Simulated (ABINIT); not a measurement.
# ZrSe2 (P-3m1): zone-centre phonons

Which modes does ZrSe2 (P-3m1) have at the zone centre?

Method: DFT LDA, scalar-relativistic, plane waves, JTH PAW pseudopotentials, in ABINIT 10.8.3.

The database entry behind the starting cell differs from later determinations by our own check (c about 0.8 % long), so it need not match the best structure at ambient conditions.

### 1. Starting point

Symmetry: P-3m1, No. 164, trigonal system. Conventional cell: a = 3.798 Å, b = 3.798 Å, c = 6.192 Å, α = 90.00°, β = 90.00°, γ = 120.00°. Nearest to Zr lie 6 Se at 2.68 Å. Nearest to Se lie 3 Zr at 2.68 Å. Farther neighbours and most contacts between anions are not listed.

### 2. A first look

A first run with smearing and empty bands tells whether the crystal has a gap, which decides between fixed occupations and smearing later on.

Contents of probe.abi:

```
# ground state
tolvrs 1.0d-08
prtden 1
prtwf 1

# basis, mesh and filling
ecut 18.0
pawecutdg 36.0
ngkpt 6 6 4
nshiftk 1
shiftk 0.0 0.0 0.0
istwfk *1
occopt 7
tsmear 0.005
nband 19
nstep 100
diemac 9.0
prtebands 0
prtgsr 0

# cell and atoms
acell 7.177179821 7.177179821 11.70118416
rprim 
    1.0 0.0 0.0
    -0.5 0.8660254038 0.0
    0.0 0.0 1.0
ntypat 2
znucl 40 34
natom 3
typat 1 2 2
xred 
    0.0 0.0 0.0
    1/3 2/3 0.25
    2/3 1/3 0.75
pp_dirpath "./pseudo"
pseudos "Zr.xml, Se.xml"
```

Started as:

```sh
> OMP_NUM_THREADS=1 mpirun -n 4 abinit probe.abi > probe.log
```

Numbers of over 12 decimals in the logs are rounded to 6 here.

probe.abo, the main output file:

```text
[banners, grids, parts of the stress and lines that vanish by symmetry left out]
- input  file    -> probe.abi
- output file    -> probe.abo
- root for input  files -> probei
[...]
Symmetries : space group P-3 m 1 (#164); Bravais hP (primitive hexag.)
[...]
mpw =        1926          nfft =       43200          nkpt =          24
[...]
== DATASET  1 ==================================================================
[...]
cutoff_energies: {ecut:  18.0, pawecutdg:  36.0, }
[...]
ETOT  1  -67.090931795596    -6.709E+01 3.655E-01 9.533E+00
 ETOT  2  -67.184731680696    -9.380E-02 8.184E-03 3.232E+00
 ETOT  3  -67.174352601637     1.038E-02 2.308E-03 3.947E-01
 ETOT  4  -67.175019478322    -6.669E-04 2.230E-03 1.074E-01
 ETOT  5  -67.174149820000     8.697E-04 3.792E-04 1.992E-03
[...]
ETOT 11  -67.174164730632    -9.769E-10 1.352E-05 2.096E-08
 ETOT 12  -67.174164730618     1.454E-11 1.238E-05 3.436E-09
 At SCF step   12       nres2   =  3.44E-09 < tolvrs=  1.00E-08 =>converged.
[...]
sigma(1 1)=  1.25690950E-04  sigma(3 2)=  0.00000000E+00
  sigma(2 2)=  1.25690950E-04  sigma(3 1)=  0.00000000E+00
  sigma(3 3)=  6.87698996E-05  sigma(2 1)=  0.00000000E+00
[...]
convergence: {deltae:  1.454E-11, res2:  3.436E-09, residm:  1.238E-05, diffor: null, }
etotal    :  -6.71741647E+01
[...]
sigma(1 1)=  1.25690950E-04  sigma(3 2)=  0.00000000E+00
  sigma(2 2)=  1.25690950E-04  sigma(3 1)=  0.00000000E+00
  sigma(3 3)=  6.87698996E-05  sigma(2 1)=  0.00000000E+00
[...]
- sigma(1 1)=  3.69795543E+00  sigma(3 2)=  0.00000000E+00
- sigma(2 2)=  3.69795542E+00  sigma(3 1)=  0.00000000E+00
- sigma(3 3)=  2.02328030E+00  sigma(2 1)=  0.00000000E+00
[...]
fcart      1.0004468943E-28  1.7328248512E-28 -0.0000000000E+00
           strten      1.2569095035E-04  1.2569095010E-04  6.8769899594E-05
================================================================================

[key lines of the parts left out:]
pressure_GPa:  -3.1397E+00
Total energy DC (eV): -2.29906974772767E+05
```

Wall time 17 s (4 MPI ranks of Arm Neoverse N1, shared host); 68 s of CPU time.

This step gave:

| Quantity | Value |
| --- | --- |
| volume per atom | 25.78 Å³ |
| pressure | -3.140 GPa |
| gap on the k-mesh | 0.2884 eV |

A gap of 0.29 eV on this mesh is too small to trust, so smearing is kept; the printed pressure holds the stress of the finite basis too.

### 3. Relaxation

The harmonic expansion needs vanishing forces, and a free crystal bears no stress, so cell and atoms are brought to rest. Stress is more sensitive to the basis than forces are: the last 3 Ha under the cutoff are smoothed with ecutsm, and the cutoff is raised above that of the later runs.

Contents of relax.abi:

```
# relaxation
ionmov 2
optcell 2
dilatmx 1.08
ntime 40
tolmxf 1.0d-05
tolvrs 1.0d-14
prtwf 0
prtden 0
chksymtnons 0

# basis, mesh and filling
ecut 24.0
ecutsm 3.0
pawecutdg 48.0
ngkpt 9 9 4
nshiftk 1
shiftk 0.0 0.0 0.0
istwfk *1
occopt 7
tsmear 0.001
nband 19
nstep 100
diemac 9.0
prtebands 0
prtgsr 0

# cell and atoms
acell 7.177179821 7.177179821 11.70118416
rprim 
    1.0 0.0 0.0
    -0.5 0.8660254038 0.0
    0.0 0.0 1.0
ntypat 2
znucl 40 34
natom 3
typat 1 2 2
xred 
    0.0 0.0 0.0
    1/3 2/3 0.25
    2/3 1/3 0.75
pp_dirpath "./pseudo"
pseudos "Zr.xml, Se.xml"
```

Started as:

```sh
> OMP_NUM_THREADS=1 mpirun -n 4 abinit relax.abi > relax.log
```

relax.abo, the main output file:

```text
[banners, grids, parts of the stress and lines that vanish by symmetry left out]
- input  file    -> relax.abi
- output file    -> relax.abo
- root for input  files -> relaxi
[...]
Symmetries : space group P-3 m 1 (#164); Bravais hP (primitive hexag.)
[...]
mpw =        3717          nfft =       77760          nkpt =          43
[...]
== DATASET  1 ==================================================================
[...]
cutoff_energies: {ecut:  24.0, pawecutdg:  48.0, }
[...]
ETOT  1  -67.152132577774    -6.715E+01 2.938E-01 1.643E+01
 ETOT  2  -67.184068745060    -3.194E-02 8.239E-03 4.219E+00
 ETOT  3  -67.175356445381     8.712E-03 1.293E-03 3.987E-01
 ETOT  4  -67.175348375445     8.070E-06 1.185E-03 5.389E-02
 ETOT  5  -67.175108879224     2.395E-04 3.063E-04 1.651E-03
[...]
At SCF step   17       nres2   =  3.72E-16 < tolvrs=  1.00E-14 =>converged.
[...]
sigma(1 1)=  1.31321589E-04  sigma(3 2)=  0.00000000E+00
  sigma(2 2)=  1.31321589E-04  sigma(3 1)=  0.00000000E+00
  sigma(3 3)=  6.49960770E-05  sigma(2 1)=  0.00000000E+00
[...]
convergence: {deltae:  1.123E-12, res2:  3.719E-16, residm:  2.479E-07, diffor: null, }
etotal    :  -6.71751067E+01
[...]
ETOT  1  -67.180182112432    -6.718E+01 1.136E-01 9.278E-01
[...]
At SCF step   15       nres2   =  2.03E-15 < tolvrs=  1.00E-14 =>converged.
[...]
sigma(1 1)=  1.02942950E-04  sigma(3 2)=  0.00000000E+00
  sigma(2 2)=  1.02942950E-04  sigma(3 1)=  0.00000000E+00
  sigma(3 3)=  4.16648509E-05  sigma(2 1)=  0.00000000E+00
[...]
convergence: {deltae: -1.236E-12, res2:  2.031E-15, residm:  1.114E-08, diffor: null, }
etotal    :  -6.71756438E+01
[...]
ETOT  1  -67.226205203240    -6.723E+01 6.391E+01 1.340E+01
[...]
At SCF step   16       nres2   =  8.24E-15 < tolvrs=  1.00E-14 =>converged.
[...]
sigma(1 1)=  6.79409945E-06  sigma(3 2)=  0.00000000E+00
  sigma(2 2)=  6.79409918E-06  sigma(3 1)=  0.00000000E+00
  sigma(3 3)= -3.12728677E-05  sigma(2 1)=  0.00000000E+00
[...]
convergence: {deltae:  5.684E-14, res2:  8.245E-15, residm:  2.958E-08, diffor: null, }
etotal    :  -6.71764240E+01
[...]
ETOT  1  -67.176675131304    -6.718E+01 2.614E+00 3.778E-02
[...]
At SCF step   13       nres2   =  9.78E-15 < tolvrs=  1.00E-14 =>converged.
[...]
sigma(1 1)=  4.00192768E-06  sigma(3 2)=  0.00000000E+00
  sigma(2 2)=  4.00192741E-06  sigma(3 1)=  0.00000000E+00
  sigma(3 3)= -2.72244625E-05  sigma(2 1)=  0.00000000E+00
[...]
convergence: {deltae:  5.684E-13, res2:  9.779E-15, residm:  2.164E-07, diffor: null, }
etotal    :  -6.71765202E+01
[...]
ETOT  1  -67.187580354849    -6.719E+01 2.590E+01 3.441E+00
[...]
sigma(1 1)= -6.96703774E-06  sigma(3 2)=  0.00000000E+00
  sigma(2 2)= -6.96703802E-06  sigma(3 1)=  0.00000000E+00
[...]
convergence: {deltae:  6.537E-13, res2:  1.844E-15, residm:  3.383E-08, diffor: null, }
etotal    :  -6.71770029E+01
[...]
ETOT  1  -67.177036902656    -6.718E+01 1.530E+01 4.860E-03
[...]
convergence: {deltae:  1.464E-12, res2:  2.622E-15, residm:  3.704E-08, diffor: null, }
etotal    :  -6.71770212E+01
[...]
ETOT  1  -67.230407429212    -6.723E+01 1.746E+03 2.366E+01
[...]
convergence: {deltae:  3.126E-13, res2:  5.565E-15, residm:  1.908E-09, diffor: null, }
etotal    :  -6.71773608E+01
[...]
ETOT  1  -67.187742727570    -6.719E+01 1.719E-04 2.953E+00
[...]
convergence: {deltae:  1.606E-12, res2:  3.603E-15, residm:  1.262E-08, diffor: null, }
etotal    :  -6.71774731E+01
[...]
ETOT  1  -67.177871528776    -6.718E+01 4.081E+00 1.444E-01
[...]
At SCF step   14       nres2   =  2.38E-15 < tolvrs=  1.00E-14 =>converged.
[...]
sigma(2 2)= -4.62135960E-07  sigma(3 1)=  0.00000000E+00
  sigma(3 3)=  6.33308966E-07  sigma(2 1)=  0.00000000E+00
[...]
convergence: {deltae:  3.979E-13, res2:  2.377E-15, residm:  2.005E-08, diffor: null, }
etotal    :  -6.71774846E+01
[...]
ETOT  1  -67.177485985717    -6.718E+01 3.701E-02 5.395E-04
[...]
ETOT 11  -67.177484727761    -1.563E-13 2.418E-08 1.539E-14
 ETOT 12  -67.177484727760     8.953E-13 5.570E-09 3.241E-15
 At SCF step   12       nres2   =  3.24E-15 < tolvrs=  1.00E-14 =>converged.
[...]
sigma(1 1)= -5.81586459E-08  sigma(3 2)=  0.00000000E+00
  sigma(2 2)= -5.81589405E-08  sigma(3 1)=  0.00000000E+00
  sigma(3 3)=  1.15862457E-08  sigma(2 1)=  0.00000000E+00
[...]
convergence: {deltae:  8.953E-13, res2:  3.241E-15, residm:  5.570E-09, diffor: null, }
etotal    :  -6.71774847E+01
[...]
At Broyd/MD step  10, gradients are converged :
[...]
sigma(1 1)= -5.81586459E-08  sigma(3 2)=  0.00000000E+00
  sigma(2 2)= -5.81589405E-08  sigma(3 1)=  0.00000000E+00
  sigma(3 3)=  1.15862457E-08  sigma(2 1)=  0.00000000E+00
[...]
- sigma(1 1)= -1.71108644E-03  sigma(3 2)=  0.00000000E+00
- sigma(2 2)= -1.71109510E-03  sigma(3 1)=  0.00000000E+00
- sigma(3 3)=  3.40879118E-04  sigma(2 1)=  0.00000000E+00
[...]
fcart     -2.0566286509E-28 -1.1873951052E-28 -0.0000000000E+00
           strten     -5.8158645908E-08 -5.8158940497E-08  1.1586245735E-08
================================================================================

[key lines of the parts left out:]
pressure_GPa:   1.0271E-03
Total energy DC (eV): -2.29907065114492E+05
```

Wall time 9.1 min (4 MPI ranks); 36 min of CPU time.

The steps of the relaxation:

| step | energy less that of the first step (eV) | largest force (eV/Å) | volume (Å³) |
| --- | --- | --- | --- |
| 1 | 0.0000 | 0.0827 | 77.35 |
| 2 | -0.0146 | 0.0228 | 76.59 |
| 3 | -0.0358 | 0.3418 | 74.20 |
| 4 | -0.0385 | 0.3225 | 74.05 |
| 5 | -0.0516 | 0.0548 | 72.84 |
| 6 | -0.0521 | 0.0559 | 72.77 |
| 7 | -0.0613 | 0.0015 | 69.00 |
| 8 | -0.0644 | 0.0077 | 70.67 |
| 9 | -0.0647 | 0.0005 | 70.34 |
| 10 | -0.0647 | 0.0001 | 70.33 |

| conventional cell, symmetrised | before | after | change |
| --- | --- | --- | --- |
| a (Å) | 3.798 | 3.695 | -2.7 % |
| b (Å) | 3.798 | 3.695 | -2.7 % |
| c (Å) | 6.192 | 5.948 | -3.9 % |
| volume (Å³/atom) | 25.78 | 23.44 | -9.1 % |

The atoms that moved most (Å, as changes of fractional coordinates times the final cell):

```
atom     dx     dy      dz  length
 Se2  0.000  0.000   0.095   0.095
 Se3  0.000  0.000  -0.095   0.095
```

Final coordinates:

```
Zr Se
1.0
     3.69507    0.00000    0.00000
    -1.84754    3.20003    0.00000
     0.00000    0.00000    5.94760
Zr Se
1 2
Direct
  0.00000 0.00000 0.00000
  0.33333 0.66667 0.26604
  0.66667 0.33333 0.73396
```

Numbers from this step:

| Item | Value |
| --- | --- |
| volume per atom | 23.44 Å³ |
| pressure | 0.001027 GPa |
| gap on the k-mesh | 0 eV |

The volume changes by -9.1 % in this run and stands -9.1 % from the first cell.

### 4. Self-consistent run for the response

The response is built on these wavefunctions, so the potential is converged far more tightly than an energy would need. Smearing stays on, as the first look found no gap above 0.3 eV.

Contents of gs.abi:

```
# ground state
tolvrs 1.0d-16
prtden 1
prtwf 1

# basis, mesh and filling
ecut 18.0
pawecutdg 36.0
ngkpt 9 9 4
nshiftk 1
shiftk 0.0 0.0 0.0
istwfk *1
occopt 7
tsmear 0.001
nband 19
nstep 100
diemac 9.0
prtebands 0
prtgsr 0

# cell and atoms
acell 6.98267746 6.98267746 11.23932791
rprim 
    1.0 0.0 0.0
    -0.5 0.8660254038 0.0
    0.0 0.0 1.0
ntypat 2
znucl 40 34
natom 3
typat 1 2 2
xred 
    0.0 0.0 0.0
    1/3 2/3 0.2660415872
    2/3 1/3 0.7339584128
pp_dirpath "./pseudo"
pseudos "Zr.xml, Se.xml"
```

Started as:

```sh
> OMP_NUM_THREADS=1 mpirun -n 4 abinit gs.abi > gs.log
```

gs.abo, the main output file:

```text
[banners, grids, parts of the stress and lines that vanish by symmetry left out]
- input  file    -> gs.abi
- output file    -> gs.abo
- root for input  files -> gsi
[...]
Symmetries : space group P-3 m 1 (#164); Bravais hP (primitive hexag.)
[...]
mpw =        1762          nfft =       40500          nkpt =          43
[...]
== DATASET  1 ==================================================================
[...]
cutoff_energies: {ecut:  18.0, pawecutdg:  36.0, }
[...]
ETOT  1  -67.089359655745    -6.709E+01 7.036E-01 8.991E+00
 ETOT  2  -67.186144491010    -9.678E-02 1.291E-02 2.706E+00
 ETOT  3  -67.177474425416     8.670E-03 1.804E-03 3.147E-01
 ETOT  4  -67.177943441806    -4.690E-04 8.416E-04 1.100E-01
 ETOT  5  -67.177169605551     7.738E-04 3.355E-04 1.177E-03
[...]
ETOT 18  -67.177185541051    -1.847E-13 1.282E-07 2.446E-16
 ETOT 19  -67.177185541051    -8.527E-13 2.139E-07 3.549E-17
 At SCF step   19       nres2   =  3.55E-17 < tolvrs=  1.00E-16 =>converged.
[...]
sigma(1 1)=  5.06208923E-07  sigma(3 2)=  0.00000000E+00
  sigma(2 2)=  5.06208629E-07  sigma(3 1)=  0.00000000E+00
  sigma(3 3)=  5.13567926E-07  sigma(2 1)=  0.00000000E+00
[...]
convergence: {deltae: -8.527E-13, res2:  3.549E-17, residm:  2.139E-07, diffor: null, }
etotal    :  -6.71771855E+01
[...]
sigma(1 1)=  5.06208923E-07  sigma(3 2)=  0.00000000E+00
  sigma(2 2)=  5.06208629E-07  sigma(3 1)=  0.00000000E+00
  sigma(3 3)=  5.13567926E-07  sigma(2 1)=  0.00000000E+00
[...]
- sigma(1 1)=  1.48931807E-02  sigma(3 2)=  0.00000000E+00
- sigma(2 2)=  1.48931720E-02  sigma(3 1)=  0.00000000E+00
- sigma(3 3)=  1.51096900E-02  sigma(2 1)=  0.00000000E+00
[...]
fcart      5.1415716270E-29 -3.2653365391E-28 -0.0000000000E+00
           strten      5.0620892341E-07  5.0620862879E-07  5.1356792564E-07
================================================================================

[key lines of the parts left out:]
pressure_GPa:  -1.4965E-02
Total energy DC (eV): -2.29907056973206E+05
```

It took 38 s on 4 MPI ranks; 2.5 min of CPU time.

Read from the output:

```
pressure : -0.01497 GPa
```

The cell stands at -0.015 GPa, close enough for phonons.

(Continued in part 2 of 3.)

[Host names and launcher messages were left out of these logs when they were recorded.]

[Logs are printed without paths, hosts, clocks, repeated set-up lines and the standing remarks that a program may print on its own settings, such as how far it seeks lower states.]

[Hosts, paths, dates, database ids (printed as entryN), source tags and the programs' standing remarks are cut or masked in the printed files.]
